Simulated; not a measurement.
# Ca_Mg (site 1) in CaMg3Si4O12 (C2): charge-transition levels and formation energies

Charge states of Ca_Mg (site 1) in CaMg3Si4O12 (C2), set against the band edges. Model: a cell of 80 host atoms with 1 Mg taken out and 1 Ca put in.

Calculated with an electronic-structure code; place-levels on PBEsol runs: charge-transition levels and formation energies with image-charge correction and potential alignment at the atomic sites.

### Step 1. Starting point

The cell holds 80 atoms: 5 Ca, 11 Mg, 16 Si and 48 O. Its edges and angles: a = 10.321 Å, b = 9.607 Å, c = 13.176 Å, α = 51.0°, β = 61.9°, γ = 82.7°. It derives from CaMg3Si4O12 (space group C2). Nearest the centre at fractional (0.548, 0.452, 0.548): Ca12 at 0.00 Å, O64 at 2.02 Å, O60 at 2.02 Å, O35 at 2.07 Å, O38 at 2.07 Å, O46 at 2.16 Å, O43 at 2.16 Å, Mg6 at 3.11 Å.

Known beforehand: the electronic dielectric constant, principal values (2.94, 2.96, 3.04), and the static one, principal values (7.02, 8.02, 8.51), from a response run on this crystal (DFPT, PBEsol) at that run's own cell.

The cell's shortest repeat is 9.6 Å.

### Step 2. Charge states

A transition level is the Fermi level at which two charge states cost the same, so each charge needs its own total energy, at its own relaxed structure.

Random displacements of about 0.05 Å break the site symmetry at the start, so that the relaxation can reach a distorted minimum if there is one. Forces are taken at one point at (¼, ¼, ¼). The cell holds 1 electron more than the neutral one, with a uniform background that keeps it neutral on the whole. The electron count is odd, so at least one spin is unpaired; this run locks the moment at 1 μB.

The sampling was tested on the host first: at the k-points planned (1x1x1 shifted 0.25 0.25 0.25) its energy lies 0.001 eV an atom from the dense-mesh value, under the bound of 0.02 eV set for this test; that bounds the host's error, not the defect's.

One of the inputs; charge, spin and start change from state to state.

qm1_M1.relax/input.yaml

```yaml
crystal:
  lattice:
    - [-1.56522574, 8.88673613, 5.01060885]
    - [8.16220748, 0.0, 5.06687067]
    - [9.72743322, 8.88673613, 0.05626182]
  atoms:
    - { symbol: Ca, position: [0.40057932, 0.09942068, 0.40057932] }
    - { symbol: Ca, position: [0.40057932, 0.09942068, 0.90057932] }
    - { symbol: Ca, position: [0.90057932, 0.59942068, 0.40057932] }
[... 2 atom lines left out ...]
    - { symbol: Mg, position: [0.20434025, 0.29565975, 0.70434025] }
    - { symbol: Mg, position: [0.70434025, 0.79565975, 0.20434025] }
[... 4 atom lines left out ...]
    - { symbol: Mg, position: [0.54814516, 0.45185484, 0.54814516] }
    - { symbol: Mg, position: [0.37229638, 0.62770362, 0.37229638] }
[... 5 atom lines left out ...]
    - { symbol: Si, position: [0.64703778, 0.84875196, 0.44414835] }
[... 2 atom lines left out ...]
    - { symbol: Si, position: [0.44414835, 0.06006191, 0.64703778] }
[... 4 atom lines left out ...]
    - { symbol: Si, position: [0.60340743, 0.40791398, 0.30247224] }
    - { symbol: Si, position: [0.60340743, 0.40791398, 0.80247224] }
[... 1 atom line left out ...]
    - { symbol: Si, position: [0.30247224, 0.68620635, 0.60340743] }
[... 1 atom line left out ...]
    - { symbol: Si, position: [0.80247224, 0.18620635, 0.60340743] }
[... 2 atom lines left out ...]
    - { symbol: O, position: [0.68391684, 0.7127018, 0.4063647] }
[... 2 atom lines left out ...]
    - { symbol: O, position: [0.4063647, 0.19701666, 0.68391684] }
[... 4 atom lines left out ...]
    - { symbol: O, position: [0.56554872, 0.54019463, 0.3446763] }
[... 2 atom lines left out ...]
    - { symbol: O, position: [0.3446763, 0.54958035, 0.56554872] }
[... 13 atom lines left out ...]
    - { symbol: O, position: [0.51344268, 0.40595329, 0.73249688] }
[... 3 atom lines left out ...]
    - { symbol: O, position: [0.73249688, 0.34810715, 0.51344268] }
[... 1 atom line left out ...]
    - { symbol: O, position: [0.45978569, 0.79368823, 0.55974129] }
[... 4 atom lines left out ...]
    - { symbol: O, position: [0.55974129, 0.18678478, 0.45978569] }
[... 8 atom lines left out ...]
    - { symbol: O, position: [0.6809872, 0.06410919, 0.78693546] }
  supercell: [1, 1, 1]
  defects: [{ substitution: { at: 11, symbol: Ca } }]
total_charge: -1
basis:
  ecutwfc: 420
  xc_grid: 2
hamiltonian:
  xc: pbesol
kpoints:
  mp_grid: { grid: [1, 1, 1], shift: [0.25, 0.25, 0.25] }
magnetization:
  spin_polarized: true
  initial_magnetization: 1
  spin_locking: { lock_magnetization: hard }
scf:
  occupations: { method: fixed }
  max_iter: 60
output:
  forces: true
  charged_corrections:
    epsilon: [[2.95, 0.0, 0.03], [0.0, 2.96, 0.0], [0.03, 0.0, 3.03]]
    static_epsilon: [[8.32, 0.0, -0.49], [0.0, 8.02, 0.0], [-0.49, 0.0, 7.21]]
relax:
  f_tol: 0.02
  max_steps: 80
  random_displacement: { amplitude: 0.05, seed: 351 }
checkpoint:
  write: "../qm1_M1.relax.run"
  compress: false
  write_wavefunctions: true
  write_every: 100000
```

Command:

```console
$ dft run input.yaml --threads 4 --pin off --max-ram 7536MiB --backend cpu --events-out ev --progress --plain --runs-dir out
```

The relaxed structure is kept and the sampling changed to a 2×2×2 shifted mesh.

The run of this state that the levels use, under PBEsol:

qm1_M1.point/input.yaml

```yaml
crystal:
  checkpoint: "../qm1_M1.relax.run"
  host: checkpoint
total_charge: -1
basis:
  ecutwfc: 420
  xc_grid: 2
hamiltonian:
  xc: pbesol
kpoints:
  mp_grid: { grid: [2, 2, 2], shift: [0.5, 0.5, 0.5] }
magnetization:
  spin_polarized: true
  initial_magnetization: 1
  spin_locking: { lock_magnetization: hard }
scf:
  occupations: { method: fermi_dirac, width: 0.01 }
  max_iter: 60
output:
  forces: true
  eigenvalues: true
  charged_corrections:
    epsilon: [[2.95, 0.0, 0.03], [0.0, 2.96, 0.0], [0.03, 0.0, 3.03]]
    static_epsilon: [[8.32, 0.0, -0.49], [0.0, 8.02, 0.0], [-0.49, 0.0, 7.21]]
    defect_position: [0.548145, 0.451855, 0.548145]
  eigenstates: { localisation: true }
  populations: true
  efg: {}
  band_densities: [{ bands: [v1, v1] }, { bands: [c1, c1] }]
  write_density: true
  write_potential: true
  volumetric_format: npy
checkpoint:
  read: "../qm1_M1.relax.run"
  write: "../qm1_M1.point.run"
  compress: false
  write_wavefunctions: false
  write_every: 100000
```

Relaxations under PBEsol at one point at (¼, ¼, ¼); times on 4 threads of Arm Neoverse V2, shared host:

| charge | moment (μB) | occupations | outcome | steps | largest displacement against the far atoms (Å) | time |
| --- | --- | --- | --- | --- | --- | --- |
| −1 | 1 | fixed | converged | 7 | 0.18 | 2.8 min |
| 0 | 0 | fixed | converged | 6 | 0.18 | 72 s |
| +1 | 1 | fixed | converged | 6 | 0.19 | 4.6 min |

Single points under PBEsol at a 2×2×2 shifted mesh; times on 4 threads of Arm Neoverse V2, shared host:

| charge | moment (μB) | occupations | outcome | time |
| --- | --- | --- | --- | --- |
| −1 | 1 | fermi-dirac | converged | 4.3 min |
| 0 | 0 | fermi-dirac | converged | 89 s |
| +1 | 1 | fermi-dirac | converged | 4.1 min |

Distances (Å) from Ca12 to the nearest atoms after relaxation with PBEsol:

```csv
charge,moment (μB),1.,2.,3.,4.,5.,6.
−1,1,O 2.18,O 2.18,O 2.23,O 2.23,O 2.30,O 2.30
0,0,O 2.18,O 2.18,O 2.23,O 2.23,O 2.31,O 2.31
+1,1,O 2.19,O 2.19,O 2.24,O 2.24,O 2.30,O 2.30
```

### Step 3. Levels against the band edges, PBEsol

A charged cell interacts with its images and the background, and its potential has another zero than the host's. place-levels removes the first by a point-charge model, screened by the static dielectric constant since the ions have relaxed around the charge, and the second by comparing potentials at atoms far from the defect.

The host is a run of the defect-free crystal in the same cutoffs, grids and k-points, so that basis and sampling errors cancel in part in the differences. Its band edges come from a run of the primitive cell that searches the zone for them. The host is run in a cell of 40 atoms on a matching mesh. Chemical potentials are energies per atom of Mg (hcp) and Ca (fcc), run with the same functional and cutoff.

levels.point.yaml

```yaml
host:
  run: host.point.run
  levels_from: { run: edges.point.run }
states: [qm1_M1.point.run, q0.point.run, qp1_M1.point.run]
geometry_from:
  qm1_M1.point.run: qm1_M1.relax.run
  q0.point.run: q0.relax.run
  qp1_M1.point.run: qp1_M1.relax.run
  host.point.run: host.relax.run
chemical_potentials:
  Mg:
    energy: -1912.053531
    dataset: "<sha256 of the dataset>"
  Ca:
    energy: -1793.730512
    dataset: <sha256 of the dataset>
epsilon:
  - [2.95, 0.0, 0.03]
  - [0.0, 2.96, 0.0]
  - [0.03, 0.0, 3.03]
static_epsilon:
  - [8.32, 0.0, -0.49]
  - [0.0, 8.02, 0.0]
  - [-0.49, 0.0, 7.21]
vertical:
  - { from: qm1_M1.point.run, to: qm1_M1.point_neutral.run }
  - { from: qp1_M1.point.run, to: qp1_M1.point_neutral.run }
```

Command:

```console
$ dft place-levels levels.point.yaml -- --threads 4 --pin off --max-ram 7536MiB
```

Numbers of over 12 decimals in the logs are rounded to 6 here.

Output:

```text
[... repeated set-up lines and file paths are left out, and long positions are rounded to six places ...]
(+1/0) 0.000 eV above the valence edge (-0.193 eV without the band-filling correction), 4.794 eV under the conduction edge
(0/-1) 4.846 eV above the valence edge (+5.614 eV without the band-filling correction), in the conduction band
formation energy of charge +1: -0.206 eV with the Fermi level at the valence edge
formation energy of charge 0: -0.206 eV with the Fermi level at the valence edge
formation energy of charge -1: +4.640 eV with the Fermi level at the valence edge
vertical -1 to 0: no energy, since no alignment is typed
  the change from vertical[0].from (qm1_M1.point.run) to vertical[0].to (qm1_M1.point_neutral.run): by its potential at epsilon [[2.95, 0, 0.03], [0, 2.96, 0], [0.03, 0, 3.03]] it is spread over the cell along a vector, with an rms radius of about 6.9 Å (4.3 [...]
vertical +1 to 0: no energy, since no alignment is typed
  the change from vertical[1].from (qp1_M1.point.run) to vertical[1].to (qp1_M1.point_neutral.run): by its potential at epsilon [[2.95, 0, 0.03], [0, 2.96, 0], [0.03, 0, 3.03]] it stands at 0.159 0.870 0.153, with an rms radius of about 4.9 Å (3.0 2.3 3.0 Å [...]
  edges by pbesol of host.levels_from (edges.point.run), its mesh sampled to repeats of 31.50 Å (the valence edge +0.015 eV and the conduction edge -0.376 eV from those of the host's own run), gap 4.794 eV; the host is sampled to repeats of 20.64 Å
  the defect's cells are sampled to repeats of 20.64 Å, like sampling
  charge +1: -66982.8093 eV with its correction of +0.272 eV, at epsilon [[8.32, 0, -0.49], [0, 8.02, 0], [-0.49, 0, 7.21]], aligned at sites: -0.0059 eV, mean over 40 atomic sites at or beyond 4.80 Å from the defect at [0.5481, 0.4519, 0.5481], with [...]
  states[2] (qp1_M1.point.run): levels filled in part (TS 0.006 eV): its energy is of no whole electron's
  charge 0: +0.000 eV for its dipole among its images, +0.000 omitted
  charge -1: -66966.0316 eV with its correction of +0.063 eV, at epsilon [[8.32, 0, -0.49], [0, 8.02, 0], [-0.49, 0, 7.21]], aligned at sites: +0.2140 eV, mean over 40 atomic sites at or beyond 4.80 Å from the defect at [0.5481, 0.4519, 0.5481], with [...]
  of states[2] (qp1_M1.point.run): it parts from the run at its places by a charge that spreads by about 3 Å along one vector (1.5 Å or more is wide), by its potential at epsilon [[2.95, 0, 0.03], [0, 2.96, 0], [0.03, 0, 3.03]], taken for that of held ions [...]
  of states[0] (qm1_M1.point.run): it parts from the run at its places by a charge that spreads by about 4.3 Å along one vector (1.5 Å or more is wide), by its potential at epsilon [[2.95, 0, 0.03], [0, 2.96, 0], [0.03, 0, 3.03]], taken for that of held ions [...]
  of vertical[0].from (qm1_M1.point.run): its moments are held at its close (magnetization.spin_locking), by a field of 0.210 eV a Bohr magneton, and its energy and levels are of the state that this holds: a run that lets them go can end lower; [...]
  vertical[1].from (qp1_M1.point.run): levels filled in part (TS 0.006 eV): its energy is of no whole electron's
  of vertical[1].from (qp1_M1.point.run): it parts from the run at its places by a charge that spreads by about 3 Å along one vector (1.5 Å or more is wide), by its potential at epsilon [[2.95, 0, 0.03], [0, 2.96, 0], [0.03, 0, 3.03]], taken for that of held [...]
```

Run time: 0.35 s. Hardware: 4 threads of Arm Neoverse V2, shared host.

Levels between the charges placed, in eV above the valence top:

```
        gap (eV)  (+1/0)  (0/−1)
PBEsol      4.79    0.00    4.85
```

Corrections by state:

```
charge  moment (μB)  image terms and alignment (eV)  band filling (eV)                               ε used  over the lowest of its charge, as the program ranks them, band filling apart (eV)
    +1          1.0                           0.272             -0.193  principal values (7.02, 8.02, 8.51)                                                                              0.000
     0          0.0                           0.000                  -                                    -                                                                              0.000
    −1          1.0                           0.063             -0.768  principal values (7.02, 8.02, 8.51)                                                                              0.000
```

The charged structures listed were also run neutral, and place-levels reads from each pair, by the potential or the spins, how wide the charge is by which they differ; that can be the carrier of either run.

```
charge  rms radius (Å)  spread where it is widest against the cell (Å)  wide from (Å)  reading
    +1             4.9                                            3.03           1.53     wide
    −1             6.9                                            4.26           1.53     wide
```

The neutral runs of these pairs need not share the spin of the lowest neutral state, and very wide values only mean spread over the cell.

From the program's caveats on the states, each cut to its opening words:

- charge +1 (1 μB): it parts from the run at its places by a charge that spreads by about 3 Å along one vector (1.5 Å or more is wide), by its potential at epsilon [[2.95, 0, [...]
- charge +1 (1 μB): a band-filling correction moves a carrier to the host's band edge, which changes its energy by -0.193 eV
- charge −1 (1 μB): it parts from the run at its places by a charge that spreads by about 4.3 Å along one vector (1.5 Å or more is wide), by its potential at epsilon [[2.95, 0, [...]
- charge −1 (1 μB): a band-filling correction moves a carrier to the host's band edge, which changes its energy by -0.768 eV
- charge −1 (1 μB): its moments are held at its close (magnetization.spin_locking), by a field of 0.210 eV a Bohr magneton, and its energy and levels are of the state that this [...]

Formation energies (eV), elemental references (Δμ(Mg) = 0.00 eV, Δμ(Ca) = 0.00 eV):

```csv
charge,Fermi level at the valence top,at the conduction bottom
+1,-0.21,4.59
0,-0.21,-0.21
−1,4.64,-0.15
```

### Step 4. Effect of the sampling

The relaxations' own energies give the levels at their sampling, for comparison.

levels.relax_mesh.yaml

```yaml
host:
  run: host.relax.run
  levels_from: { run: edges.relax.run }
states: [qm1_M1.relax.run, q0.relax.run, qp1_M1.relax.run]
chemical_potentials:
  Mg:
    energy: -1912.053531
    dataset: "<sha256 of the dataset>"
  Ca:
    energy: -1793.730512
    dataset: <sha256 of the dataset>
```

Command:

```console
$ dft place-levels levels.relax_mesh.yaml -- --threads 4 --pin off --max-ram 7536MiB
```

Output:

```text
[...]
formation energy of charge +1: -0.206 eV with the Fermi level at the valence edge
formation energy of charge 0: -0.206 eV with the Fermi level at the valence edge
formation energy of charge -1: +4.640 eV with the Fermi level at the valence edge
  edges by pbesol of host.levels_from (edges.relax.run), its mesh sampled to repeats of 31.50 Å (the valence edge +0.022 eV and the conduction edge -0.376 eV from those of the host's own run), gap 4.794 eV; the host is sampled to repeats of 10.32 Å
[... the lines on each state left out ...]
```

The job ended after 0.12 s (4 threads).

Levels between neighbouring charges, in eV above the valence top:

|  | gap (eV) | (+1/0) | (0/−1) |
| --- | --- | --- | --- |
| one point at (¼, ¼, ¼) | 4.79 | 0.00 | 4.85 |
| a 2×2×2 shifted mesh | 4.79 | 0.00 | 4.85 |

Going from one point at (¼, ¼, ¼) to a 2×2×2 shifted mesh moves formation energies against the elements by up to 0.00 eV; band-filling terms, which differ between samplings, are in these energies.

### Step 5. What a wrong or other choice does

In this try the input is made faulty on purpose, to show what that does.

Another version of the file is tried.

levels.try0.yaml is levels.point.yaml with these lines changed:

```diff
-  run: host.point.run
+  run: qm1_M1.point.run
```

Command:

```console
$ dft place-levels levels.try0.yaml -- --threads 4 --pin off --max-ram 7536MiB
```

Output:

```text
Error: geometry_from (host.point.run): no state or end of a change is of that run, nor, for geometry_from, the host
```

The job ended after 0.01 s (4 threads of Arm Neoverse V2, shared host).

The change: a defect cell named as host.

The command refused this file.

### Step 6. Summary of results

| Quantity | Value |
| --- | --- |
| gap of the host | 4.79 eV (PBEsol) |
| level (plus 1/0) | 0.00 eV above the valence top (-0.19 eV above the valence top without the band-filling term) |
| level (0/minus 1) | 4.85 eV above the valence top, past the conduction bottom (5.61 eV above the valence top without the band-filling term) |
| lowest of the charges placed, just above the valence top (0.02 eV) | 0 |
| lowest of the charges placed, just below the conduction bottom (0.02 eV) | 0 |
| lowest formation energy at mid-gap of the charges run, elemental references | -0.21 eV |

In words: Of the charges placed (−1, 0 and +1), 0 is the lowest from 0.02 eV above the valence top to 0.02 eV below the conduction bottom, a gap of 4.79 eV. States placed: +1 at 1 μB; 0 at 0 μB; −1 at 1 μB. Other spin states or structures, where not listed, weren't placed. The program finds carriers beyond a band edge of the host and adds a band-filling term at charge −1 (-0.77 eV) and +1 (-0.19 eV); steps to such a charge show no bound level, and a defect level inside a band would be read the same way. The lowest formation energy (elemental references) is negative across the gap, so the defect would form by itself: these chemical potentials lie beyond what competing compounds allow, or the host is unstable against it. Going from one point at (¼, ¼, ¼) to a 2×2×2 shifted mesh moves formation energies against the elements by up to 0.00 eV; band-filling terms, which differ between samplings, are in these energies. What this leaves open: PBEsol makes the gap too small and tends to spread out bound carriers; where a gas molecule sets a chemical potential or the host's formation energy, its binding is uncorrected.

[Logs are printed without paths, hosts, clocks, repeated set-up lines and the standing remarks that a program may print on its own settings, such as how far it seeks lower states.]

[Hosts, paths, dates, database ids (printed as entryN), source tags and the programs' standing remarks are cut or masked in the printed files.]

[Where a table of states has a column of steps, it counts the stored structures, which are thinned; the runs took as many ionic steps or more.]

[A defect's name tells the site on which it was built; relaxed atoms can leave that site.]

[For some hosts the program warned that the k-mesh of the response run may be too coarse for force constants and the static dielectric constant; such warnings are not shown here.]
